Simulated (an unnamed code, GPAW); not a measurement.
# Cost against accuracy in the optics of SnPbO2 (model structure), part 2 of 2

Settings are changed, step by step, from a base run on SnPbO2 (model structure). The structure is a model built here, which may or may not match a known phase. The cell is first relaxed with the unnamed code.

GPAW 26.7.0; DFT, PBE, plane-wave PAW (GPAW data sets), scalar-relativistic, RPA, optical limit.

So far. Step 6 (Scissors of 1 eV): The static polarisability goes from 1.73 to 1.49 Å and the strongest peak, at 7.52 eV before, now lies at 5.12 eV. Step 7 (Fewer bands): The static polarisability goes from 1.73 to 1.64 Å.

## Step 8: Broadening, 0.5 eV

The broadening is typed; it stands in for lifetimes and for the finite mesh, and it sets peak heights.

The input, df.py:

```python
from gpaw.response.df import DielectricFunction

df = DielectricFunction('full.gpw', frequencies={'type': 'nonlinear', 'domega0': 0.03, 'omega2': 8},
                        ecut=50,
                        eta=0.5,
                        nbands=67,
                        truncation='2D',
                        txt='df.txt')
for direction in ['x']:
    df.get_polarizability(xc='RPA', direction=direction, filename=f'df_{direction}.csv')
```

Command:

```bash
$ OMP_NUM_THREADS=1 python df.py
```

Numbers of over 12 decimals in the logs are rounded to 6 here.

What it wrote:

```text
Using integrator: PointIntegrator
NonLinearFrequencyDescriptor(from 0.000 to 41.700 eV, 441 points)
Nonperiodic BCs:  [False False  True]
Using integrator: PointIntegrator
NonLinearFrequencyDescriptor(from 0.000 to 41.700 eV, 441 points)
Nonperiodic BCs:  [False False  True]

Calculating chi0 body with:
    Ground state adapter containing:
    Number of spins: 1
    Number of kpoints: 256
    Number of irreducible kpoints: 73
    Number of completely occupied states: 20
    Number of partially occupied states: 20

    Linear response parametrization:
    q_c: [0.0, 0.0, 0.0]
[...]
Calculating chi0 optical extensions with:
    Ground state adapter containing:
    Number of spins: 1
    Number of kpoints: 256
    Number of irreducible kpoints: 73
    Number of completely occupied states: 20
    Number of partially occupied states: 20

    Linear response parametrization:
    Number of frequency points: 441
    Planewave cutoff: 50.0
    Number of bands: 67
    Number of planewaves: 233
    Broadening (eta): 0.5
Integrating chi0 head and wings.

Symmetries of q_c:
    Direct symmetries (Uq -> q): 2
    Indirect symmetries (TUq -> q): 2
In total 4 allowed symmetries.

73 groups of equivalent kpoints. 71.484375% reduction.

Integral kind: spectral function wings
```

This step gave:

* static polarisability along x: 1.718 Å
* strongest absorbance peak: 7.450 eV
* peak absorbance: 7.993 %

The absorbance of the free sheet has structure finer than the step of the table below, so its rows give means over 0.5 eV, whole bins alone (the curve runs from 0 to 17.2 eV). Peaks (eV: height): base run 4.11: 10.4, 5.17: 8.03, 5.92: 8.81, 7.50: 10.8, 9.22: 6.26, 15.34: 5.45; broadening, 0.5 eV 7.44: 7.99, 15.34: 4.62.

The runs together. Table of absorbance of the free sheet by photon energy; means over each step:

```tsv
photon energy (eV)	base run (%)	broadening, 0.5 eV (%)
0.5	0.00216	0.0105
1.0	0.00879	0.0427
1.5	0.0226	0.109
2.0	0.0508	0.238
2.5	0.128	0.515
3.0	0.522	1.18
3.5	1.97	2.75
4.0	8.35	5.22
4.5	7.10	6.16
5.0	7.22	6.42
5.5	6.80	6.69
6.0	8.06	7.05
6.5	7.24	7.19
7.0	8.38	7.65
7.5	9.71	7.92
8.0	7.31	7.20
8.5	6.33	6.36
9.0	5.45	5.79
9.5	5.51	5.46
10.0	4.95	5.10
10.5	4.76	4.79
11.0	4.33	4.45
11.5	3.93	4.11
12.0	3.46	3.79
12.5	3.28	3.57
13.0	2.98	3.43
13.5	3.17	3.52
14.0	3.57	3.81
14.5	4.46	4.22
15.0	4.84	4.53
15.5	5.13	4.55
16.0	4.07	4.23
16.5	3.95	4.05
```

The static polarisability goes from 1.73 to 1.72 Å and the strongest peak goes from 7.52 to 7.45 eV.

## Step 9: Coarser mesh, 8×8×1

The spectrum is a sum over the zone, so the mesh is the first thing to converge.

This step: DFT, PBE, plane-wave PAW (GPAW data sets), scalar-relativistic, bands at fixed density (GPAW 26.7.0).

The input, nscf.py:

```python
from ase.dft.bandgap import bandgap
from gpaw import GPAW, FermiDirac

calc = GPAW('gs.gpw').fixed_density(kpts={'size': (8, 8, 1), 'gamma': True}, nbands=73, convergence={'bands': 67},
                                    occupations=FermiDirac(0.001), txt='nscf.txt')
print('gap (eV)', bandgap(calc, output=None)[0])
print('direct gap (eV)', bandgap(calc, direct=True, output=None)[0])
print('top band over the Fermi level (eV)', min(calc.get_eigenvalues(kpt=k)[66] for k in range(len(calc.get_ibz_k_points()))) - calc.get_fermi_level())
calc.write('full.gpw', mode='all')
```

Command:

```bash
$ OMP_NUM_THREADS=1 python nscf.py
```

What it wrote:

```text
Diagonalizing LCAO Hamiltonian
Converting LCAO to pw mode
convergence criteria:
- Maximum integral of absolute [eigenst]ate change: 4e-08 eV^2 / valence electron
maximum number of iterations: 150

SCF iterations
|iter     |      energy | eigst |  dens |
|iter:   1||             | +3.37 |       |
|iter:   2||             | +2.08 |       |
|iter:   3||             | +1.27 |       |
[...]
|iter:  28||             | -7.14 |       |
|iter:  29||             | -7.34 |       |
|iter:  30||             | -7.61c|       |
SCF steps: 30
  __  _  _
 | _ |_)|_||  |
 |__||  | ||/\| - 26.7.0

Versions:
  Python: 3.12.14
  ASE:    3.29.0
  Numpy:  2.5.5
  Scipy:  1.18.1
  Libxc:  7.0.0

Input parameters:
  mode=PW(ecut=400.0),
  convergence={'bands': 67},
  gpts=array([20, 20, 90]),
  kpts=MonkhorstPack(size=(8, 8, 1), gamma=True),
  maxiter=150,
  nbands=73,
  occupations=Occupations(name='fermi-dirac', width=0.001, fixmagmom=False),
  parallel={},
  xc=XC(name='PBE')

--- standard output ---
gap (eV) 2.456794
direct gap (eV) 2.494636
top band over the Fermi level (eV) 17.184576
```

## Step 10: Dielectric function on the coarser mesh, 8×8×1

A change of the response mesh tests the sum over the zone.

This step: DFT, PBE, plane-wave PAW (GPAW data sets), scalar-relativistic, RPA, optical limit (GPAW 26.7.0).

df.py, as its differences from that of step 8:

```diff
@@ -4,3 +4,3 @@
                         ecut=50,
-                        eta=0.5,
+                        eta=0.1,
                         nbands=67,
```

Command:

```bash
$ OMP_NUM_THREADS=1 python df.py
```

What it wrote:

```text
Using integrator: PointIntegrator
NonLinearFrequencyDescriptor(from 0.000 to 41.700 eV, 441 points)
Nonperiodic BCs:  [False False  True]
Using integrator: PointIntegrator
NonLinearFrequencyDescriptor(from 0.000 to 41.700 eV, 441 points)
Nonperiodic BCs:  [False False  True]

Calculating chi0 body with:
    Ground state adapter containing:
    Number of spins: 1
    Number of kpoints: 64
    Number of irreducible kpoints: 21
    Number of completely occupied states: 20
    Number of partially occupied states: 20

    Linear response parametrization:
    q_c: [0.0, 0.0, 0.0]
[...]
Calculating chi0 optical extensions with:
    Ground state adapter containing:
    Number of spins: 1
    Number of kpoints: 64
    Number of irreducible kpoints: 21
    Number of completely occupied states: 20
    Number of partially occupied states: 20

    Linear response parametrization:
    Number of frequency points: 441
    Planewave cutoff: 50.0
    Number of bands: 67
    Number of planewaves: 233
    Broadening (eta): 0.1
Integrating chi0 head and wings.

Symmetries of q_c:
    Direct symmetries (Uq -> q): 2
    Indirect symmetries (TUq -> q): 2
In total 4 allowed symmetries.

21 groups of equivalent kpoints. 67.1875% reduction.

Integral kind: spectral function wings
```

This step gave:

| Quantity | Value |
| --- | --- |
| static polarisability along x | 1.732 Å |

The sum runs over mesh points 0.20 Å⁻¹ apart with no interpolation, so peaks are partly noise of the mesh and static values carry its error.

The absorbance of the free sheet has structure finer than the step of the table below, so its rows give means over 0.5 eV, whole bins alone (the curve runs from 0 to 17.2 eV). Peaks (eV: height): base run 4.11: 10.4, 5.17: 8.03, 5.92: 8.81, 7.50: 10.8, 9.22: 6.26, 15.34: 5.45; dielectric function on the coarser mesh, 8×8×1 4.16: 11.1, 4.75: 7.45, 5.22: 10.5, 5.82: 8.98, 6.76: 9.62, 7.55: 11.9, 8.15: 8.37.

The runs together. Table of absorbance of the free sheet by photon energy; means over each step:

```tsv
photon energy (eV)	base run (%)	dielectric function on the coarser mesh, 8×8×1 (%)
0.5	0.00216	0.00215
1.0	0.00879	0.00878
1.5	0.0226	0.0226
2.0	0.0508	0.0507
2.5	0.128	0.128
3.0	0.522	0.516
3.5	1.97	2.03
4.0	8.35	8.35
4.5	7.10	6.98
5.0	7.22	7.23
5.5	6.80	6.88
6.0	8.06	7.90
6.5	7.24	7.27
7.0	8.38	8.52
7.5	9.71	9.67
8.0	7.31	7.29
8.5	6.33	6.30
9.0	5.45	5.21
9.5	5.51	5.79
10.0	4.95	4.68
10.5	4.76	4.96
11.0	4.33	4.36
11.5	3.93	3.67
12.0	3.46	3.61
12.5	3.28	3.49
13.0	2.98	2.66
13.5	3.17	3.27
14.0	3.57	3.75
14.5	4.46	4.31
15.0	4.84	4.90
15.5	5.13	4.87
16.0	4.07	4.31
16.5	3.95	4.05
```

The static polarisability stays at 1.73 Å.

## Step 11: The ladder

The series side by side:

```tsv
no.	run	static polarisability along x (Å)
1	dielectric function, RPA	1.733
2	scissors of 1 eV	1.492
3	fewer bands	1.635
4	broadening, 0.5 eV	1.718
5	dielectric function on the coarser mesh, 8×8×1 (k not converged)	1.732
```

## Step 12: Summary of results

```json
{
 "static polarisability along x": "1.73 Å",
 "strongest absorbance peak": "7.52 eV",
 "peak absorbance": "10.8 %"
}
```

In words: The static polarisability moves most in “scissors of 1 eV” (-14 %) and “fewer bands” (-6 %). It changes by under 1 % in “broadening, 0.5 eV” and “dielectric function on the coarser mesh, 8×8×1”. In the base run the highest peak of the absorbance is 10.8 % of normally incident light, at 7.52 eV (E ∥ x, up to 17 eV). Across the runs of step 11 the static polarisability along x runs from 1.49 Å (scissors of 1 eV) to 1.73 Å (dielectric function, RPA). Excitons and phonon-assisted transitions are missing; PBE gaps are as a rule too small, which pulls the onset down and the polarisability up, while the missing spin-orbit coupling works the other way with such heavy atoms. Spin-orbit coupling is left out although heavy atoms are present. The sum runs over mesh points, so small or evenly spaced maxima can still be ripples of the mesh. The curves end at 17 eV, about where the summed bands run out. GPAW gives the polarisability directly, with the Coulomb interaction cut off across the sheet. In this version of GPAW the matrix elements of the optical limit are incomplete, which can lower ε − 1 by up to a tenth where first-row anions or d states rule, and shift it by more in d metals.

[Machine, clock and banner lines and Python warnings are left out of the logs.]

[Logs are printed without paths, hosts, clocks, repeated set-up lines and the standing remarks that a program may print on its own settings, such as how far it seeks lower states.]

[Hosts, paths, dates, database ids (printed as entryN), source tags and the programs' standing remarks are cut or masked in the printed files.]
